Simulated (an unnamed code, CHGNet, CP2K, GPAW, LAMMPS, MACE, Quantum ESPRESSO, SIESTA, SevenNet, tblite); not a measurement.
## Glassy 54P2O5-23K2O-23MgO (mol %) (64 atoms): one structure in several programs

Aim: run glassy 54P2O5-23K2O-23MgO (mol %) (64 atoms) in several programs and set results side by side. A plane-wave run serves as the reference.

Program: the unnamed code. Level of theory: Kohn-Sham DFT, PBE, PAW, plane waves. Results are calculated unless marked as measured.

**1. Starting point**

The cell holds 64 atoms: 14 P, 6 K, 3 Mg and 41 O. Its edges and angles: a = 9.764 Å, b = 9.764 Å, c = 9.764 Å, α = 90.0°, β = 90.0°, γ = 90.0°. 64 atoms (14 P, 6 K, 3 Mg, 41 O) placed at random at 2.49 g/cm³, melted at 4000 K for 10 ps at fixed volume with the Morse and Coulomb pair potential with partial charges (Pedone, Malavasi, Menziani, Cormack and Segre, J. Phys. Chem. B 110, 11780 (2006)). Quenched from 4000 K to 300 K at 6 K/ps and fixed volume, held 10 ps at zero pressure, then minimised at fixed cell.

**2. Plane-wave reference**

The PAW files are the set soft_2.

File input.yaml:

```yaml
crystal:
  lattice:
    - [9.76442, 0.0, 0.0]
    - [0.0, 9.76442, 0.0]
    - [0.0, 0.0, 9.76442]
  atoms:
    - { symbol: P, position: [0.58624, 0.1191, 0.04195] }
    - { symbol: P, position: [0.68347, 0.415, 0.07188] }
    - { symbol: P, position: [0.92381, 0.42807, 0.86267] }
    - { symbol: P, position: [0.95038, 0.78677, 0.20066] }
    [... 54 atom lines left out ...]
    - { symbol: O, position: [0.68686, 0.08309, 0.15185] }
    - { symbol: O, position: [0.9906, 0.93502, 0.14817] }
    - { symbol: O, position: [0.16736, 0.09097, 0.07985] }
    - { symbol: O, position: [0.07292, 0.72043, 0.26973] }
    - { symbol: O, position: [0.93574, 0.56521, 0.79333] }
    - { symbol: O, position: [0.74506, 0.39271, 0.20918] }
kpoints:
  mp_grid: { grid: [1, 1, 1] }
hamiltonian:
  xc: pbe
scf:
  occupations: { method: fermi_dirac, width: 0.05 }
output:
  forces: true
  eigenvalues: true
  populations: true
  stress: true
```

The run is started by

```
> dft run input.yaml --threads 4 --pin off --max-ram 8192MiB --backend cpu --events-out ev --progress --plain --runs-dir out
```

Numbers of over 12 decimals in the logs are rounded to 6 here.

What it wrote:

```text
[...]
Pseudopotentials: kind: paw
Pseudopotential: P, paw, valence charge 5, recommended cutoff 420 eV (normal), P.paw
Pseudopotential: K, paw, valence charge 9, recommended cutoff 420 eV (normal), K.paw
Pseudopotential: Mg, paw, valence charge 10, recommended cutoff 420 eV (normal), Mg.paw
Pseudopotential: O, paw, valence charge 6, recommended cutoff 420 eV (normal), O.paw
[... 5 lines on functional and potentials left out ...]
Crystal: 64 atoms, lattice volume = 930.978 Å³
Basis set: ecut = 420 eV, 18277 PW (Γ), exchange–correlation on 144×144×144 points (8 copies of the dense FFT grid, shifted against one another)
Bands: 264, of which v1, the nominal top of the filled ones, is band 200 counted from 1 (199 counted from 0)
Symmetry: 1 space group operations
Space group: P1 (ITA 1), of the structure as read, at distance tolerance 9.8e-5 Å
k-points: 1
[... 9 lines on functional and potentials left out ...]
Initial density: superposition of atomic densities (neutral atoms: chi_scale 0, normalization atom), corrected by the library's trained network
Initial wavefunctions: pseudopotential atomic-orbital guess
[...]
SCF iter   1: F=—  HF=-48873.348651 eV  |F-HF|=—  |Δ(HF+E_count)|=         —  Δρ=2.78e-3  dr2=6.15e-2  ethr=1.77e-3  ⟨swp⟩=7.0  Hψ=1339  notcnv=0  defer=56
preconditioner: auto → Resta (q_TF=auto, 2.370 Å⁻¹)  ε∞=3.0  [insulator: Δε(μ)=3.606 eV  Ē_g=16.272 eV  σ=0.050 eV  W_gap=1.00  n_scr=202 (ndim 8)  ℏωp=23.2 eV  f_vac=0.167  D(μ)=0.00/eV (n_scr^D=0)  ε∞_Penn≈3.0]
[...]
SCF iter   8: F=—  HF=-48873.353511 eV  |F-HF|=—  |Δ(HF+E_count)|=   8.40e-7  Δρ=5.51e-6  dr2=2.53e-7  ethr=3.71e-10  ⟨swp⟩=3.0  Hψ=432  notcnv=0  defer=60
SCF iter   9: F=-48873.353511 eV  HF=-48873.353511 eV  |F-HF|=2.27e-8  |Δ(HF+E_count)|=   1.25e-7  Δρ=1.64e-6  dr2=2.75e-8  ethr=2.50e-11  ⟨swp⟩=22.0  Hψ=2127  notcnv=0
SCF 1 converged in 9 iterations: F = -48873.353511 eV  dr2 = 2.75e-8
[...]
SCF converged after 9 iterations
Free energy (F): -48873.353511 eV
Harris-Foulkes:  -48873.353511 eV  (|F-HF|=2.27e-8)
Internal energy: -48873.353511 eV  (E = F + TS)
E sigma→0 (E₀):  -48873.353511 eV
Fermi energy:    5.381093 eV
--- Per-component energies (eV) ---
[...]
Σ components = -48873.353511   (vs F -48873.353511, Δ=0.00e0)
--- Forces (eV/Å), atoms counted from 1 ---
  atom   1  P      2.54010357    -0.98517909     1.41739536
  atom   2  P      1.24449351    -0.33210965     0.95708798
  atom   3  P      1.62076918    -0.07754965     1.08111797
  atom   4  P     -0.82623349    -0.15252289    -0.18797610
[...]
atom  64  O      0.50572754     0.04286301     0.76767711
  max |Σ_I F_I| component: 1.22e-4 eV/Å
--- Stress (GPa, compression-positive) ---
        3.470449       0.107206      -0.551953
        0.107207       4.318388      -0.246410
       -0.551951      -0.246413       3.247061
  P = ⅓ Tr σ = 3.6786 GPa (36.786 kbar)
--- Band table (eV) ---
  k-point 0: bands = ["-71.1242", "-70.8011", "-70.4721", "-37.9409", [... 248 levels ...], "12.5329", "12.6093", "12.7201", "12.7664", "12.8035", "12.8281", "12.8887", "12.9351", "12.9891", "13.0437", "13.1142", "13.1772"]
--- Löwdin populations: 64 sites ---
  site symbol       q [e]
     0      P      2.7199
     1      P      2.7215
     2      P      2.7705
[...]
63      O      6.9028
  spilling = 0.015068 (of n_electrons = 400.000000)
```

Run time: 13 s. Hardware: 4 threads of AMD EPYC 7R13 (Zen 3), shared host; peak memory 1.2 GiB.

Read from the output:

- free energy: -48873.3535 eV
- free energy per atom: -763.6461 eV/atom
- SCF cycles: 9
- pressure: 3.679 GPa
- r.m.s. force component: 1.273 eV/Å
- longest force: 6.469 eV/Å
- Fermi energy: 5.381 eV
- gap (highest filled to lowest empty level): 3.537 eV
- spilling of the projection: 0.01507

Length of the force by element:

```
element  coordination  atoms  mean length of the force (eV/Å)  spread  least  most
      K           all      6                            0.786   0.427  0.197  1.61
     Mg           all      3                             1.09   0.336  0.616  1.36
      O           all     41                             1.55   0.825  0.295  3.21
      P           all     14                             3.16    1.61  0.861  6.47
```

Löwdin charges by element (they lack the spilled electrons, 0.094 e an atom on average):

```
element  coordination  atoms  mean charge (e)  spread  least    most
      K           all      6            0.836  0.0145  0.814   0.859
     Mg           all      3             1.64  0.0075   1.63    1.65
      O           all     41           -0.854  0.0934  -1.01  -0.713
      P           all     14             2.22  0.0318   2.18    2.28
```

The levels nearest the highest filled one (over half full), pooled over k-points and spins:

```
level less the highest filled one (eV)  occupation
                                -0.306           2
                                -0.252           2
                                -0.196           2
                                -0.134           2
                               -0.0786           2
                                     0           2
                                  3.54           0
                                  4.41           0
                                  4.92           0
                                  5.10           0
                                  5.34           0
                                  5.56           0
```

The run ends at a pressure of 3.68 GPa, with forces up to 6.5 eV/Å.

**3. The ladder**

The programs:
- CHGNet: machine-learned potential, published weights.
- CP2K 2026.2: Gaussian basis with GTH pseudopotentials and a plane-wave density; labels give functional, basis (MOLOPT sets; SR short-range, UZH the newer set with its own potentials), grid cutoff/relative cutoff and solver (OT: orbital transformation; TRS4, TC2, SIGN: linear-scaling purification with its sparsity filter), or its built-in tight binding.
- GPAW 26.7.0: PAW with atomic orbitals (LCAO), plane waves or a real-space grid of spacing h.
- MACE: machine-learned potential, published weights.
- Quantum ESPRESSO 7.5: plane waves; labels (QE) give functional, pseudopotential set and cutoffs of waves/density.
- SIESTA 5.4.2: numerical atomic orbitals, whose automatically made sets are far from complete, with PseudoDojo norm-conserving potentials that we converted to its format (checked against plane waves on the same files for H, C, O, Si, Ge and Ca alone); labels give functional, basis size, energy shift and mesh cutoff.
- SevenNet: machine-learned potential, published weights.
- tblite 0.8.0: extended tight binding, driven from Python.

All use the same cell and atoms; the electronic-structure runs use the same k-mesh, and an electronic temperature of 580 K (0.05 eV) where levels are smeared.

Differences are against the plane-wave reference, forces as r.m.s. over components; share is that over the reference's r.m.s. force, slope the least-squares factor from reference forces to these. Total energies of different programs have different zeros and aren't compared.

```
                                                                        run  Δ force, r.m.s. (meV/Å)  share (%)  slope  Δ pressure (GPa)  Δ gap (eV)  cores  CPU time  memory (GiB)
                                                                  reference                        -          -      -                 -           -      4      43 s           1.2
                                                     CHGNet 0.3.0 potential                      208       16.3  0.951            0.0661           -      1         -             -
                              CP2K PBE, DZVP-MOLOPT-SR, 1200/50 Ry, OT DIIS                      159       12.5  1.093              1.08      -0.231      2         -             -
CP2K PBE, DZVP-MOLOPT-SR, 1200/50 Ry, TRS4 filter 1e-04, SCF 1e-05 (coarse)                      367       28.8  1.201              2.10           -      2         -             -
         CP2K PBE, DZVP-MOLOPT-SR, 1200/50 Ry, TRS4 filter 1e-05, SCF 1e-06                      179       14.0  1.107              1.20           -      2         -             -
         CP2K PBE, DZVP-MOLOPT-SR, 1200/50 Ry, TRS4 filter 1e-06, SCF 1e-06                      179       14.0  1.107              1.20           -      2         -             -
                      CP2K PBE, DZVP-MOLOPT-SR, 420/50 Ry, OT DIIS (coarse)                      434       34.1  1.097              1.17      -0.238      2         -             -
                                               GPAW PBE, LCAO dzp, h 0.18 Å                      591       46.4  1.165                 -      -0.329      1         -             -
                         GPAW PBE, LCAO dzp, h 0.18 Å, other mixer settings                      592       46.5  1.166                 -      -0.330      1         -             -
                                      GPAW PBE, LCAO dzp, h 0.25 Å (coarse)                      635       49.9  1.169                 -      -0.341      1         -             -
                                  GPAW PBE, LCAO sz(dzp), h 0.18 Å (coarse)                     3259        256  1.272                 -       -1.26      1         -             -
                                               MACE MP-0b3 medium potential                      128       10.0  0.922            -0.802           -      1         -             -
                                   QE PBE, sssp-1.3.0-efficiency, 60/480 Ry                      100       7.86  1.000             0.513      0.0039      2         -             -
                               QE PBE, sssp-1.3.0-efficiency, 60/480 Ry, cg                      100       7.86  1.000             0.520      0.0041      4         -             -
                               SIESTA PBE, DZP, shift 0.001 Ry, mesh 500 Ry                      357       28.1  1.120              3.76      -0.308      4         -             -
                                SIESTA PBE, DZP, shift 0.01 Ry, mesh 500 Ry                      358       28.1  1.152              2.27      -0.395      2         -             -
                                SIESTA PBE, TZP, shift 0.01 Ry, mesh 500 Ry                      287       22.5  1.117              1.14      -0.404      2         -             -
                                                       SevenNet 0 potential                      114       8.96  0.944            -0.787           -      1         -             -
                                                            tblite GFN1-xTB                     1303        102  1.067              2.35           -      1         -             -
```

Rows marked coarse were listed beforehand as settings not expected to be converged; some can still land near the reference.

CPU time is summed over cores on a shared host, where runs went side by side, so it is rough.

Runs without a result: CP2K GFN1-xTB, OT DIIS (not converged, the SCF not settling).

Mean charges by element (e), by run and scheme:

```
                                                               run     scheme      P      K     Mg      O
                                                         reference     Löwdin  +2.22  +0.84  +1.64  -0.85
                     CP2K PBE, DZVP-MOLOPT-SR, 1200/50 Ry, OT DIIS   Mulliken  +0.72  +0.65  +1.34  -0.44
                     CP2K PBE, DZVP-MOLOPT-SR, 1200/50 Ry, OT DIIS  Hirshfeld  +0.51  +0.35  +0.60  -0.27
CP2K PBE, DZVP-MOLOPT-SR, 1200/50 Ry, TRS4 filter 1e-05, SCF 1e-06   Mulliken  +0.71  +0.65  +1.34  -0.44
CP2K PBE, DZVP-MOLOPT-SR, 1200/50 Ry, TRS4 filter 1e-06, SCF 1e-06   Mulliken  +0.71  +0.65  +1.34  -0.44
                      SIESTA PBE, DZP, shift 0.001 Ry, mesh 500 Ry  Hirshfeld  +0.49  +0.35  +0.61  -0.26
                       SIESTA PBE, DZP, shift 0.01 Ry, mesh 500 Ry  Hirshfeld  +0.43  +0.30  +0.55  -0.23
                       SIESTA PBE, TZP, shift 0.01 Ry, mesh 500 Ry  Hirshfeld  +0.44  +0.31  +0.56  -0.24
                                                   tblite GFN1-xTB   Mulliken  +0.55  +0.57  +0.89  -0.33
```

The reference's Löwdin charges lack the electrons that the projection spills, 0.094 e an atom on average.

Within one program, basis, potentials and functional, energies share a zero. Each run against its twin at the usual cutoff or grid and solver:

```
                                                               run                                 twin  Δ energy (meV/atom)  Δ force, r.m.s. (meV/Å)
CP2K PBE, DZVP-MOLOPT-SR, 1200/50 Ry, TRS4 filter 1e-04, SCF 1e-05  DZVP-MOLOPT-SR, 1200/50 Ry, OT DIIS                 9.09                      261
CP2K PBE, DZVP-MOLOPT-SR, 1200/50 Ry, TRS4 filter 1e-05, SCF 1e-06  DZVP-MOLOPT-SR, 1200/50 Ry, OT DIIS               0.0713                     40.8
CP2K PBE, DZVP-MOLOPT-SR, 1200/50 Ry, TRS4 filter 1e-06, SCF 1e-06  DZVP-MOLOPT-SR, 1200/50 Ry, OT DIIS                0.105                     40.8
                      CP2K PBE, DZVP-MOLOPT-SR, 420/50 Ry, OT DIIS  DZVP-MOLOPT-SR, 1200/50 Ry, OT DIIS                -9.15                      404
                GPAW PBE, LCAO dzp, h 0.18 Å, other mixer settings                   LCAO dzp, h 0.18 Å                    0                     3.02
                                      GPAW PBE, LCAO dzp, h 0.25 Å                   LCAO dzp, h 0.18 Å                  336                      231
                      QE PBE, sssp-1.3.0-efficiency, 60/480 Ry, cg     sssp-1.3.0-efficiency, 60/480 Ry                    0                    0.187
```

**4. Summary of results**

```
reference r.m.s. force component                       : 1.27 eV/Å
nearest in forces                                      : a tie at 7.9 % of 2 runs: QE PBE, sssp-1.3.0-efficiency, 60/480 Ry; QE PBE, sssp-1.3.0-efficiency, 60/480 Ry, cg
farthest in forces                                     : GPAW PBE, LCAO sz(dzp), h 0.18 Å (coarse), 256 %
```

In words: PBE on plane waves or a grid with other potentials, cutoffs or grids, coarse settings apart, differs from the reference by 7.9 % in each run of the r.m.s. force; potentials, valence shells or grid differ, and the table alone doesn't part them (QE's 60 Ry are 816 eV, against the reference's 420 eV). The PBE runs in local orbitals, coarse settings apart, differ by 12 % (CP2K PBE, DZVP-MOLOPT-SR, 1200/50 Ry, OT DIIS) to 47 % (GPAW PBE, LCAO dzp, h 0.18 Å, other mixer settings); basis, grid and potentials can all enter. Tight binding differs by 102 % (tblite GFN1-xTB); it is another model, with fitted parameters of its own, and the xTB methods hold dispersion. Machine-learned potentials differ by 9.0 % (SevenNet 0 potential) to 16 % (CHGNet 0.3.0 potential); they were trained on other programs' data. Runs with settings chosen to be coarse differ by 29 % (CP2K PBE, DZVP-MOLOPT-SR, 1200/50 Ry, TRS4 filter 1e-04, SCF 1e-05) to 256 % (GPAW PBE, LCAO sz(dzp), h 0.18 Å), their programs' other errors included. tblite GFN1-xTB: its pressure misses by +2.4 GPa. CP2K PBE, DZVP-MOLOPT-SR, 1200/50 Ry, TRS4 filter 1e-04, SCF 1e-05 stiffens the forces by a factor of 1.20 while following their directions (correlation 0.986); the slopes of the 5 CP2K runs lie between 1.09 and 1.20. At the same functional, gaps differ from the reference's 3.54 eV by between -1.26 and +0.00 eV. In pressure, SIESTA PBE, DZP, shift 0.001 Ry, mesh 500 Ry misses by +3.8 GPa, at the same functional. Charges hang on model, scheme and program or settings: among these rows the mean for P runs from +0.43 to +2.22 e. With TRS4, tightening the sparsity filter from 1e-04 to 1e-06, and the SCF threshold with it, takes the force difference from the cubic solver from 261 to 41 meV/Å. In the reference: filled and empty levels are parted by 3.54 eV (at Γ alone); a semilocal functional tends to put such gaps too low. In a disordered cell it changes from sample to sample, and tail or defect levels can set it. In the reference: mean Löwdin charges: K +0.84, Mg +1.64, O -0.85, P +2.22 e (they miss 1.5 % of the electrons, so they add up to more than the cell's charge). Periodic xTB results under one method name differ between programs and library versions. The potentials hold different valence shells: 400 electrons in the reference, 376 in Quantum ESPRESSO with SSSP; this bears on differences. Machine-learned potentials mimic data converged in k, so the reference's own k-point error enters their differences. The quench rate of 6 K/ps is many orders above laboratory rates, so the cell is likely richer in defects and strain than a real sample. The network of bonds at the start is that of the classical potential that made the cell, and needn't be the one that DFT or experiment would give. The reference's pressure of 3.7 GPa belongs to a cell and atoms that aren't relaxed at this level. The electronic-structure runs sample only Γ, in a cell whose shortest periodic width is 10 Å.

[Also dropped from logs without a mark: logging warnings of Python, and SIESTA's first energy breakdown and zero terms.]

[Logs are printed without paths, hosts, clocks, repeated set-up lines and the standing remarks that a program may print on its own settings, such as how far it seeks lower states.]

[Hosts, paths, dates, database ids (printed as entryN), source tags and the programs' standing remarks are cut or masked in the printed files.]
